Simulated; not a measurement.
# Preparing K2S (Fm-3m) as a host crystal, part 3 of 3

Before any defect goes in: K2S (Fm-3m) at rest, and how it screens a charge.

Plane-wave PAW DFT, PBE; relaxation of the host's cell and atoms; PAW set soft_1 (the session's first sound run).

So far, mean electronic dielectric tensor: step 3 (dielectric tensors of the host) 3.15.

## 6. Host on a dense mesh

This step: plane-wave PAW DFT, PBE; single point of the defect-free host, a test of the k-point sampling; PAW set soft_1.

System of this step: K2S (Fm-3m). Symmetry: Fm-3m, No. 225, cubic system. Conventional cell: a = 7.462 Å, b = 7.462 Å, c = 7.462 Å, α = 90.00°, β = 90.00°, γ = 90.00°. K has 4 S at 3.23 Å nearest. Nearest to S lie 8 K at 3.23 Å. Farther neighbours and most contacts between anions are not listed.

Contents of dense/input.yaml:

```yaml
crystal:
  lattice:
    - [0.0, 3.7311424242, 3.7311424242]
    - [3.7311424242, 0.0, 3.7311424242]
    - [3.7311424242, 3.7311424242, 0.0]
  atoms:
    - { symbol: K, position: [0.75, 0.75, 0.75] }
    - { symbol: K, position: [0.25, 0.25, 0.25] }
    - { symbol: S, position: [0.0, 0.0, 0.0] }
basis:
  ecutwfc: 420
  xc_grid: 2
hamiltonian:
  xc: pbe
  pseudopotentials: { kind: paw, paw: { folder: soft_1 } }
kpoints:
  mp_grid: { grid: [7, 7, 7] }
scf:
  occupations: { method: fermi_dirac, width: 0.01 }
  max_iter: 100
  lower_state_search: "off"
checkpoint:
  write: "../dense.run"
  compress: false
  write_wavefunctions: false
  write_every: 100000
```

Command:

```console
> dft run input.yaml --threads 4 --pin off --max-ram 17899MiB --backend cpu --events-out ev --progress --plain --runs-dir out
```

Numbers of over 12 decimals in the logs are rounded to 6 here.

Log:

```text
[...]
Crystal: 3 atoms, lattice volume = 103.886 Å³
Basis set: ecut = 420 eV, 2085 PW (Γ), exchange–correlation on 72×72×72 points (8 copies of the dense FFT grid, shifted against one another)
Bands: 16, of which v1, the nominal top of the filled ones, is band 12 counted from 1 (11 counted from 0)
Symmetry: 48 space group operations
[...]
k-points: 20 of 343
[...]
SCF iter   1: F=—  HF=-3980.992155 eV  |F-HF|=—  |Δ(HF+E_count)|=         —  Δρ=2.07e-2  dr2=6.46e-1  ethr=3.10e-3  ⟨swp⟩=6.4  Hψ=1864  notcnv=0
[...]
SCF iter   7: F=-3980.861244 eV  HF=-3980.861244 eV  |F-HF|=2.47e-8  |Δ(HF+E_count)|=   1.23e-8  Δρ=5.84e-6  dr2=4.97e-8  ethr=4.17e-10  ⟨swp⟩=1.9  Hψ=812  notcnv=0
SCF 1 converged in 7 iterations: F = -3980.861244 eV  dr2 = 4.97e-8
[...]
SCF converged after 7 iterations
Free energy (F): -3980.861244 eV
[...]
Internal energy: -3980.861244 eV  (E = F + TS)
E sigma→0 (E₀):  -3980.861244 eV
Fermi energy:    3.646869 eV
[...]
```

Elapsed: 0.55 s, on 4 threads of Arm Neoverse V1, shared host; peak memory 0.33 GiB; 1.8 s of CPU time.

## 7. Defect free supercell at the zone centre

The supercell is run at the zone centre, to see how far that sampling misses the dense mesh.

System of this step: K2S (Fm-3m). The cell holds 48 atoms: 32 K and 16 S. Cell: a = 12.925 Å, b = 12.925 Å, c = 12.925 Å, α = 109.5°, β = 109.5°, γ = 109.5°.

Contents of pristine.sampling_gamma/input.yaml:

```yaml
crystal:
  lattice:
    - [-7.4622848483, 7.4622848483, 7.4622848483]
    - [7.4622848483, -7.4622848483, 7.4622848483]
    - [7.4622848483, 7.4622848483, -7.4622848483]
  atoms:
    - { symbol: K, position: [0.0, 0.0, 0.25] }
    - { symbol: K, position: [0.0, 0.25, 0.0] }
    - { symbol: K, position: [0.0, 0.5, 0.75] }
    - { symbol: K, position: [0.0, 0.75, 0.5] }
    - { symbol: K, position: [0.25, 0.0, 0.0] }
    - { symbol: K, position: [0.25, 0.25, 0.75] }
    - { symbol: K, position: [0.25, 0.5, 0.5] }
    - { symbol: K, position: [0.25, 0.75, 0.25] }
    - { symbol: K, position: [0.5, 0.0, 0.75] }
    - { symbol: K, position: [0.5, 0.25, 0.5] }
    - { symbol: K, position: [0.5, 0.5, 0.25] }
    - { symbol: K, position: [0.5, 0.75, 0.0] }
    - { symbol: K, position: [0.75, 0.0, 0.5] }
    - { symbol: K, position: [0.75, 0.25, 0.25] }
    - { symbol: K, position: [0.75, 0.5, 0.0] }
    - { symbol: K, position: [0.75, 0.75, 0.75] }
    - { symbol: K, position: [0.0, 0.0, 0.75] }
    - { symbol: K, position: [0.0, 0.25, 0.5] }
    - { symbol: K, position: [0.0, 0.5, 0.25] }
    - { symbol: K, position: [0.0, 0.75, 0.0] }
    - { symbol: K, position: [0.25, 0.0, 0.5] }
    - { symbol: K, position: [0.25, 0.25, 0.25] }
    - { symbol: K, position: [0.25, 0.5, 0.0] }
    - { symbol: K, position: [0.25, 0.75, 0.75] }
    - { symbol: K, position: [0.5, 0.0, 0.25] }
    - { symbol: K, position: [0.5, 0.25, 0.0] }
    - { symbol: K, position: [0.5, 0.5, 0.75] }
    - { symbol: K, position: [0.5, 0.75, 0.5] }
    - { symbol: K, position: [0.75, 0.0, 0.0] }
    - { symbol: K, position: [0.75, 0.25, 0.75] }
    - { symbol: K, position: [0.75, 0.5, 0.5] }
    - { symbol: K, position: [0.75, 0.75, 0.25] }
    - { symbol: S, position: [0.0, 0.0, 0.0] }
    - { symbol: S, position: [0.0, 0.25, 0.75] }
    - { symbol: S, position: [0.0, 0.5, 0.5] }
    - { symbol: S, position: [0.0, 0.75, 0.25] }
    - { symbol: S, position: [0.25, 0.0, 0.75] }
    - { symbol: S, position: [0.25, 0.25, 0.5] }
    - { symbol: S, position: [0.25, 0.5, 0.25] }
    - { symbol: S, position: [0.25, 0.75, 0.0] }
    - { symbol: S, position: [0.5, 0.0, 0.5] }
    - { symbol: S, position: [0.5, 0.25, 0.25] }
    - { symbol: S, position: [0.5, 0.5, 0.0] }
    - { symbol: S, position: [0.5, 0.75, 0.75] }
    - { symbol: S, position: [0.75, 0.0, 0.25] }
    - { symbol: S, position: [0.75, 0.25, 0.0] }
    - { symbol: S, position: [0.75, 0.5, 0.75] }
    - { symbol: S, position: [0.75, 0.75, 0.5] }
basis:
  ecutwfc: 420
  xc_grid: 2
hamiltonian:
  xc: pbe
  pseudopotentials: { kind: paw, paw: { folder: soft_1 } }
kpoints:
  mp_grid: { grid: [1, 1, 1] }
scf:
  occupations: { method: fermi_dirac, width: 0.01 }
  max_iter: 100
  lower_state_search: "off"
checkpoint:
  write: "../pristine.sampling_gamma.run"
  compress: false
  write_wavefunctions: false
  write_every: 100000
```

Log:

```text
[...]
Crystal: 48 atoms, lattice volume = 1662.170 Å³
Basis set: ecut = 420 eV, 32421 PW (Γ), exchange–correlation on 180×180×180 points (8 copies of the dense FFT grid, shifted against one another)
Bands: 240, of which v1, the nominal top of the filled ones, is band 192 counted from 1 (191 counted from 0)
Symmetry: 768 space group operations
[...]
k-points: 1
[...]
SCF iter   1: F=—  HF=-63695.782625 eV  |F-HF|=—  |Δ(HF+E_count)|=         —  Δρ=2.07e-2  dr2=1.04e1  ethr=3.10e-3  ⟨swp⟩=6.0  Hψ=1026  notcnv=0  defer=6
[...]
SCF iter   4: F=—  HF=-63693.691416 eV  |F-HF|=—  |Δ(HF+E_count)|=   1.75e-1  Δρ=8.35e-4  dr2=2.75e-2  ethr=5.13e-5  ⟨swp⟩=3.0  Hψ=252  notcnv=0  defer=26
automatic band count: iteration 4 solves 222 bands in place of 240: the levels show a gap, and the empty bands left out lie too high to hold charge; the band table lists the bands solved (type scf.n_extra_bands for more)
SCF iter   5: F=—  HF=-63693.705365 eV  |F-HF|=—  |Δ(HF+E_count)|=   1.39e-2  Δρ=2.77e-4  dr2=1.98e-3  ethr=7.15e-6  ⟨swp⟩=3.0  Hψ=268  notcnv=0  defer=26
[...]
SCF iter   8: F=-63693.716592 eV  HF=-63693.716592 eV  |F-HF|=1.15e-7  |Δ(HF+E_count)|=   1.39e-5  Δρ=1.01e-6  dr2=3.03e-8  ethr=2.60e-11  ⟨swp⟩=5.0  Hψ=490  notcnv=0
SCF 1 converged in 8 iterations: F = -63693.716592 eV  dr2 = 3.03e-8
[...]
SCF converged after 8 iterations
Free energy (F): -63693.716592 eV
[...]
Internal energy: -63693.716592 eV  (E = F + TS)
E sigma→0 (E₀):  -63693.716592 eV
Fermi energy:    3.643887 eV
[...]
```

Run time: 6.1 s. Hardware: 4 threads; peak memory 1.5 GiB.

## 8. Summary of results

| Item | Value |
| --- | --- |
| primitive cell vectors, lengths | 5.277, 5.277, 5.277 Å |
| electronic dielectric constant | 3.15 |
| static dielectric constant | 6.75 |
| gap on the k-mesh of the response run (PBEsol) | 2.23 eV |
| supercell relaxed in its symmetry less the displaced and relaxed one | 0.000 eV |
| energy an atom at the zone centre alone less that on the dense mesh | 0.001 eV |

Step 5: The energy fell by 0.185 eV from the randomly displaced start; against the sites as typed, K2 ends farthest off, by 0.01 Å, once the mean shift is taken out. The displaced cell ends within 0.01 eV of the symmetric one relaxed in its symmetry, so no lower structure shows in this supercell. The k-mesh can miss the band edges, so this gap is an upper bound at this level. All at zero temperature.

[Logs are printed without paths, hosts, clocks, repeated set-up lines and the standing remarks that a program may print on its own settings, such as how far it seeks lower states.]

[Hosts, paths, dates, database ids (printed as entryN), source tags and the programs' standing remarks are cut or masked in the printed files.]

[Runs of the host that timed out are not shown.]

[For some hosts the program warned that the k-mesh of the response run may be too coarse for force constants and the static dielectric constant; such warnings are not always shown.]
